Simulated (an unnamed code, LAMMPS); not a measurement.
# Liquid mixture of pyrrole and H2O at 300 K (156 atoms): cost and accuracy of settings

One fixed geometry of liquid mixture of pyrrole and H2O at 300 K (156 atoms) is solved on a ladder of settings. A setting counts as converged where the r.m.s. difference of forces stays under 1 % of the r.m.s. force.

Program: the unnamed code. Level of theory: Kohn-Sham DFT, PBE+D4, PAW (set soft_2), plane waves. Results are calculated unless marked as measured.

Most raw output is cut from this account.

### Step 1. Starting point

The cell holds 156 atoms: 60 C, 15 N, 79 H and 2 O. Cell: a = 12.125 Å, b = 12.125 Å, c = 12.125 Å, α = 90.0°, β = 90.0°, γ = 90.0°. 15 pyrrole, 2 H2O placed at random, at 0.971 g/cm³; overlaps pushed apart, then 10 ps at 450 K with MMFF94 bonds, angles, torsions, charges and radii (Halgren, J. Comput. Chem. 17, 490 (1996)) in harmonic and 12-6 forms; SPC/E water (Berendsen, Grigera and Straatsma, J. Phys. Chem. 91, 6269 (1987)). Snapshot after 20 ps at 300 K and fixed volume.

Limits known from the start: The network of contacts between molecules at the start is that of the classical potential that made the cell, and needn't be the one that DFT or experiment would give. The density was typed from a rule of thumb and may lie off the real one at this temperature. Only the Γ point is sampled in the main run, in a cell whose shortest periodic width is 12 Å.

### Step 2. Making the structure

A classical potential makes the cell, at a small fraction of what the same run would cost in DFT.

This step: classical MD, MMFF94 bonds, angles, torsions, charges and radii (Halgren, J. Comput. Chem. 17, 490 (1996)) in harmonic and 12-6 forms; SPC/E water (Berendsen, Grigera and Straatsma, J. Phys. Chem. 91, 6269 (1987)) (LAMMPS 22 Jul 2025 - Update 4).

Input file in.lmp:

```
# liquid mixture of pyrrole and H2O
units real
atom_style full
boundary p p p
bond_style harmonic
angle_style harmonic
dihedral_style opls
improper_style harmonic
special_bonds lj 0 0 0.5 coul 0 0 0.75
read_data data.lmp
neigh_modify delay 0 every 1 check yes one 4000
comm_modify cutoff 12.0
timestep 0.5
thermo_style custom step time temp pe press density
thermo_modify norm yes
# push overlapping molecules apart
pair_style soft 2.6
pair_coeff * * 0.0
variable a equal ramp(1,60)
fix ad all adapt 1 pair soft a * * v_a
velocity all create 450 369126 mom yes dist gaussian
fix lim all nve/limit 0.03
fix lan all langevin 450 450 50 369127 zero yes
thermo 1000
run 3000 post no
unfix ad
pair_style lj/cut/coul/long 9.0
pair_modify mix arithmetic tail yes
pair_coeff 1 1 0.0678 3.5860   # C
pair_coeff 2 2 0.0721 3.4070   # N
pair_coeff 3 3 0.0216 2.5400   # H
pair_coeff 4 4 0.0100 1.2000   # H
pair_coeff 5 5 0.1553 3.1660   # O
pair_coeff 6 6 0.0000 1.0000   # H
# [... 19 lines left out ...]
compute msd all msd com yes
thermo 5000
fix md all nvt temp 300 300 100
run 20000 post no
print "== T300: mean square displacement over the hold $(c_msd[4]:%.2f) A^2"
unfix md
uncompute msd
write_dump all custom T300.dump id type xs ys zs modify sort id
```

The run is started by

```console
> lmp -in in.lmp -log none -nocite
```

The input also reads data.lmp (atoms, bonds and types; not printed here).

### Step 3. Plane-wave single point

The first run fixes the reference, at a cutoff of 420 eV.

Input file input.yaml:

```yaml
crystal:
  lattice:
    - [12.12516, 0.0, 0.0]
    - [0.0, 12.12516, 0.0]
    - [0.0, 0.0, 12.12516]
  atoms:
    - { symbol: C, position: [0.29291, 0.13015, 0.9871] }
    - { symbol: C, position: [0.32416, 0.13281, 0.87438] }
    - { symbol: C, position: [0.43104, 0.17581, 0.87252] }
    - { symbol: "N", position: [0.46027, 0.2039, 0.97999] }
    - { symbol: C, position: [0.37864, 0.17316, 0.05208] }
    - { symbol: H, position: [0.2101, 0.10073, 0.01659] }
    - { symbol: H, position: [0.27103, 0.10505, 0.80268] }
    - { symbol: H, position: [0.49237, 0.19222, 0.80718] }
    - { symbol: H, position: [0.53512, 0.2218, 0.00975] }
    - { symbol: H, position: [0.38982, 0.1688, 0.13845] }
    - { symbol: C, position: [0.22381, 0.84485, 0.79417] }
    - { symbol: C, position: [0.12216, 0.79341, 0.78897] }
    - { symbol: C, position: [0.13547, 0.69392, 0.74201] }
    - { symbol: "N", position: [0.24883, 0.6783, 0.72619] }
    - { symbol: C, position: [0.30152, 0.77324, 0.76045] }
    - { symbol: H, position: [0.24562, 0.92196, 0.83404] }
    - { symbol: H, position: [0.04156, 0.82773, 0.81813] }
    - { symbol: H, position: [0.07657, 0.63012, 0.72167] }
    - { symbol: H, position: [0.28249, 0.60706, 0.69701] }
    - { symbol: H, position: [0.39197, 0.77855, 0.76107] }
    - { symbol: C, position: [0.21029, 0.54361, 0.1228] }
    - { symbol: C, position: [0.20681, 0.57051, 0.01006] }
    - { symbol: C, position: [0.27044, 0.48788, 0.95777] }
    - { symbol: "N", position: [0.29608, 0.40896, 0.0327] }
    - { symbol: C, position: [0.27678, 0.45142, 0.13694] }
    - { symbol: H, position: [0.16595, 0.58943, 0.18285] }
    - { symbol: H, position: [0.16798, 0.63982, 0.97122] }
    - { symbol: H, position: [0.27467, 0.47178, 0.87145] }
    - { symbol: H, position: [0.3343, 0.33432, 0.01088] }
    - { symbol: H, position: [0.29953, 0.40914, 0.20926] }
    - { symbol: C, position: [0.6114, 0.57548, 0.42112] }
    - { symbol: C, position: [0.62284, 0.63516, 0.51143] }
    [... 118 atom lines left out ...]
    - { symbol: O, position: [0.04688, 0.75998, 0.26775] }
    - { symbol: H, position: [0.98914, 0.75086, 0.20956] }
    - { symbol: H, position: [0.01071, 0.76641, 0.34159] }
    - { symbol: O, position: [0.2626, 0.7154, 0.3318] }
    - { symbol: H, position: [0.3131, 0.74556, 0.27399] }
    - { symbol: H, position: [0.18485, 0.73647, 0.31408] }
kpoints:
  mp_grid: { grid: [1, 1, 1] }
hamiltonian:
  xc: pbe
  dispersion: d4
scf:
  occupations: { method: fixed }
output:
  forces: true
  stress: true
  populations: intrinsic
  dos:
    method: { smearing: { sigma: 0.08 } }
    de: 0.1
    projected: { site_lists: { C: [C], H: [H], "N": ["N"], O: [O] } }
  eigenvalues: true
  write_density: true
  write_potential: true
  volumetric_format: npy
  elf: true
```

The run is started by

```console
> dft run input.yaml --threads 8 --pin off --max-ram 15872MiB --backend cpu --events-out ev --progress --plain --runs-dir out
```

The job ended after 14 s (8 threads of Arm Neoverse V2, shared host; peak memory 2.2 GiB).

The program notes that the exchange-correlation potential is rough where the density is thin.

The run gave:

| Property | Result |
| --- | --- |
| free energy | -23211.7838 eV |
| free energy per atom | -148.7935 eV/atom |
| SCF cycles | 10 |
| pressure | 1.658 GPa |
| r.m.s. force component | 1.052 eV/Å |
| longest force | 5.282 eV/Å |
| Fermi energy | 0.07367 eV |
| gap (highest filled to lowest empty level) | 3.624 eV |

The r.m.s. force component of 1.1 eV/Å and the pressure of 1.7 GPa set the scale for the differences below.

### Step 4. Norm-conserving potentials (1240 eV)

Another set of potentials is tried, to see how much of the result hangs on them. Both sets freeze the same number of core electrons. Besides, the cutoff goes from 420 to 1240 eV.

This step: Kohn-Sham DFT, PBE+D4, norm-conserving pseudopotentials, plane waves (unnamed code).

input.yaml, the sections that differ from step 3:

```yaml
hamiltonian:
  xc: pbe
  dispersion: d4
  pseudopotentials: { kind: nc }
output:
  forces: true
  stress: true
  populations: true
  dos:
    method: { smearing: { sigma: 0.08 } }
    de: 0.1
    projected: { site_lists: { C: [C], H: [H], "N": ["N"], O: [O] } }
  eigenvalues: true
# crystal, kpoints, scf: as in step 3
```

Wall time 53 s (8 threads); peak memory 8 GiB.

Forces differ from the reference by 15 meV/Å r.m.s., 1.5 % of their size; the pressure by -0.022 GPa. It took 53 s and 12 cycles; the reference's time can't be set against it, since the two runs asked for unlike analyses.

### Step 5. Dispersion D3(BJ)+ATM

One dispersion term is swapped for another; the reference holds D4. Such a term doesn't depend on the density, so the levels stay.

This step: Kohn-Sham DFT, PBE+D3(BJ) with three-body term, PAW (set soft_2), plane waves (unnamed code).

input.yaml: that of step 4 with these lines changed.

```diff
@@ -11,4 +11,3 @@
   xc: pbe
-  dispersion: d4
-  pseudopotentials: { kind: nc }
+  dispersion: d3bjatm
 scf:
@@ -20,3 +19,3 @@
   dos:
-    method: { smearing: { sigma: 0.08 } }
+    method: { smearing: { sigma: 0.15 } }
     de: 0.1
```

It took 13 s on 8 threads; peak memory 2.2 GiB.

Forces differ from the reference by 28 meV/Å r.m.s., 2.6 % of their size; the pressure by +0.19 GPa.

### Step 6. K-mesh 2×2×2

A denser mesh tests the sampling of the Brillouin zone.

This step: Kohn-Sham DFT, PBE+D4, PAW (set soft_2), plane waves (unnamed code).

input.yaml: that of step 5 with these lines changed.

```diff
@@ -8,6 +8,6 @@
 kpoints:
-  mp_grid: { grid: [1, 1, 1] }
+  mp_grid: { grid: [2, 2, 2] }
 hamiltonian:
   xc: pbe
-  dispersion: d3bjatm
+  dispersion: d4
 scf:
```

It took 2.2 min on 8 threads; peak memory 12 GiB.

The program notes that it cut back its work space to fit the memory limit.

Forces differ from the reference by 1.2 meV/Å r.m.s., 0.11 % of their size, well within a tolerance of 1 %. It took 2.2 min and 10 cycles; the reference's time can't be set against it, since the two runs asked for unlike analyses.

### Step 7. Support functions high

The cell is solved in localised support functions. Besides, the program derives a nominal cutoff of 631 eV for this run, against the reference's 420.

This step: Kohn-Sham DFT, PBE+D4, PAW (set soft_2), localised support functions (high) (unnamed code).

input.yaml, the sections that differ from step 6:

```yaml
kpoints:
  mp_grid: { grid: [1, 1, 1] }
scf:
  occupations: { method: fixed }
  eigensolver: { kind: { support_functions: { accuracy: high } } }
  max_iter: 150
output:
  forces: true
  stress: true
  populations: true
  dos:
    method: { smearing: { sigma: 0.08 } }
    de: 0.1
    projected: { site_lists: { C: [C], H: [H], "N": ["N"], O: [O] } }
  eigenvalues: true
# crystal, hamiltonian: as in step 6
```

Run time: 6 min. Hardware: 8 threads; peak memory 13 GiB.

The program notes that the band table was not solved further than the SCF left it and it switched symmetry off.

Keys that differ from the reference: support_functions.accuracy = "high" and scf.max_iter = 150.

Forces differ from the reference by 5.8 meV/Å r.m.s., 0.55 % of their size, within a tolerance of 1 %; the energy by -3.8 meV/atom and the pressure by -0.026 GPa. It took 6 min and 18 cycles; the reference's time can't be set against it, since the two runs asked for unlike analyses.

### Step 8. Spin polarised

Spin is switched on, but no starting moments are typed.

This step: Kohn-Sham DFT, PBE+D4, PAW (set soft_2), plane waves (unnamed code).

input.yaml, the sections that differ from step 7:

```yaml
scf:
  occupations: { method: fixed }
  lower_state_search: "off"
output:
  forces: true
  stress: true
  populations: intrinsic
  dos:
    method: { smearing: { sigma: 0.1 } }
    de: 0.1
    projected: { site_lists: { C: [C], H: [H], "N": ["N"], O: [O] } }
  eigenvalues: true
magnetization:
  spin_polarized: true
# crystal, kpoints, hamiltonian: as in step 7
```

Run time: 16 s. Hardware: 8 threads; peak memory 2.6 GiB; 2 min of CPU time.

The program notes that spin was on with no starting moments.

Keys that differ from the reference: magnetization.spin_polarized = true and scf.lower_state_search = "off".

Forces differ from the reference by 0.014 meV/Å r.m.s., 0.0014 % of their size. The run ended on the unpolarised solution; from a start without moments that doesn't show that none is preferred.

Read from the output:

```
free energy                                      : -23211.7838 eV
free energy per atom                             : -148.7935 eV/atom
SCF cycles                                       : 12
pressure                                         : 1.658 GPa
r.m.s. force component                           : 1.052 eV/Å
longest force                                    : 5.282 eV/Å
Fermi energy                                     : 0.07367 eV
gap (highest filled to lowest empty level) : 3.624 eV
```

Length of the force by element:

```
element  coordination  atoms  mean length of the force (eV/Å)  spread  least   most
      C           all     60                             2.27    1.07  0.436   5.28
      H           all     79                            0.837   0.533  0.111   2.82
      N           all     15                             1.80   0.970  0.854   3.89
      O           all      2                            0.302   0.183  0.120  0.485
```

Intrinsic-atomic-orbital charges by element:

```
element  coordination  atoms  mean charge (e)  spread   least    most
      C           all     60           -0.207  0.0548  -0.294  -0.118
      H           all     79            0.220   0.067   0.148   0.401
      N           all     15           -0.225  0.0174  -0.261  -0.189
      O           all      2           -0.772  4.0e-4  -0.773  -0.772
```

Density of states as counts of states in windows of 1 eV (from the Fermi level), total and the larger projections:

```
from (eV)  to (eV)  total up  total down   C p   H s   N p  C s
      -10       -9      24.1        24.1  16.1   9.2  11.6  9.8
       -9       -8      17.8        17.8  15.9   9.0   2.3  6.2
       -8       -7       0.9         0.9   0.1   0.5   0.1  0.0
       -7       -6       8.7         8.7   9.7   3.6   3.4  0.1
       -6       -5      34.4        34.4  36.7  12.5  16.8  1.2
       -5       -4      31.1        31.1  42.7  12.2   4.1  0.8
       -4       -3       2.8         2.8   2.9   0.8   0.2  0.0
       -3       -2       2.0         2.0   0.4   0.0   0.2  0.0
       -2       -1      14.4        14.4  18.7   0.1   9.1  0.1
       -1        0      15.3        15.3  29.0   0.1   1.1  0.1
        0        1       0.3         0.3   0.6   0.0   0.0  0.0
        1        3       0.0         0.0   0.0   0.0   0.0  0.0
        3        4       4.6         4.6   4.3   1.5   1.2  0.4
        4        5      20.0        20.0  19.6   5.7   4.5  1.7
```

With fixed occupations the program's Fermi level is the highest filled level; weight inside the gap is the broadening of levels at its edges.

Between -21 and -10 eV lie 102 more states.

The levels nearest the highest filled one (over half full), pooled over k-points and spins:

```
level less the highest filled one (eV)  occupation
                                -0.193           1
                                -0.193           1
                                -0.111           1
                                -0.111           1
                                     0           1
                                     0           1
                                  3.62           0
                                  3.62           0
                                  3.89           0
                                  3.89           0
                                  3.95           0
                                  3.95           0
```

### Step 9. Cutoff 300 eV

A lower cutoff means fewer plane waves; the question is what that does to the forces. It goes from 420 to 300 eV.

input.yaml, the sections that differ from step 8:

```yaml
scf:
  occupations: { method: fixed }
output:
  forces: true
  stress: true
  populations: true
  dos:
    method: { smearing: { sigma: 0.15 } }
    de: 0.1
    projected: { site_lists: { C: [C], H: [H], "N": ["N"], O: [O] } }
  eigenvalues: true
basis:
  ecutwfc: "300 eV"
# crystal, kpoints, hamiltonian: as in step 8
# magnetization: removed
```

The job ended after 8.7 s (8 threads; peak memory 1.4 GiB).

The program notes that the cutoff lies under the one recommended for these potentials.

Forces differ from the reference by 92 meV/Å r.m.s., 8.7 % of their size, far over a tolerance of 1 %; the energy by +101 meV/atom, the pressure by +0.98 GPa and the gap by -0.011 eV. The setting is coarser than the default on purpose.

### Step 10. Functional PBE0+D4

PBE0 mixes in a quarter of exact exchange at all ranges. Besides, the parameters of the dispersion term change with the functional.

This step: Kohn-Sham DFT, PBE0+D4, PAW (set soft_2), plane waves (unnamed code).

input.yaml: that of step 9 with these lines changed.

```diff
@@ -10,3 +10,3 @@
 hamiltonian:
-  xc: pbe
+  xc: pbe0
   dispersion: d4
@@ -17,3 +17,3 @@
   stress: true
-  populations: true
+  populations: intrinsic
   dos:
@@ -23,3 +23 @@
   eigenvalues: true
-basis:
-  ecutwfc: "300 eV"
```

Elapsed: 2.9 min, on 8 threads; peak memory 5.1 GiB; 22 min of CPU time.

The program notes that the exchange threshold is loose for the stress and the SCF threshold is loose for the stress.

Forces differ from the reference by 211 meV/Å r.m.s., 20 % of their size; the pressure by -2.5 GPa and the gap by +1.7 eV. It took 2.9 min and 18 cycles; the reference's time can't be set against it, since the two runs asked for unlike analyses.

### Step 11. Functional RPBE+D4

This functional strengthens the gradient correction of exchange, which tends to weaken binding against PBE. Besides, the parameters of the dispersion term change with the functional.

This step: Kohn-Sham DFT, RPBE+D4, PAW (set soft_2), plane waves (unnamed code).

input.yaml: that of step 10 with these lines changed.

```diff
@@ -10,3 +10,3 @@
 hamiltonian:
-  xc: pbe0
+  xc: rpbe
   dispersion: d4
@@ -19,3 +19,3 @@
   dos:
-    method: { smearing: { sigma: 0.15 } }
+    method: { smearing: { sigma: 0.08 } }
     de: 0.1
```

It took 14 s on 8 threads; peak memory 2.2 GiB; 1.7 min of CPU time.

Forces differ from the reference by 121 meV/Å r.m.s., 11 % of their size; the pressure by +0.56 GPa and the gap by -0.018 eV.

(Part 1 of 2 ends here.)

[Logs are printed without paths, hosts, clocks, repeated set-up lines and the standing remarks that a program may print on its own settings, such as how far it seeks lower states.]

[Hosts, paths, dates, database ids (printed as entryN), source tags and the programs' standing remarks are cut or masked in the printed files.]

[The MMFF94 radii named for the starting cell were scaled by 0.96; in molecules described by MMFF94, hydrogen bound to N, O or S took a small fixed 12-6 site in their place.]
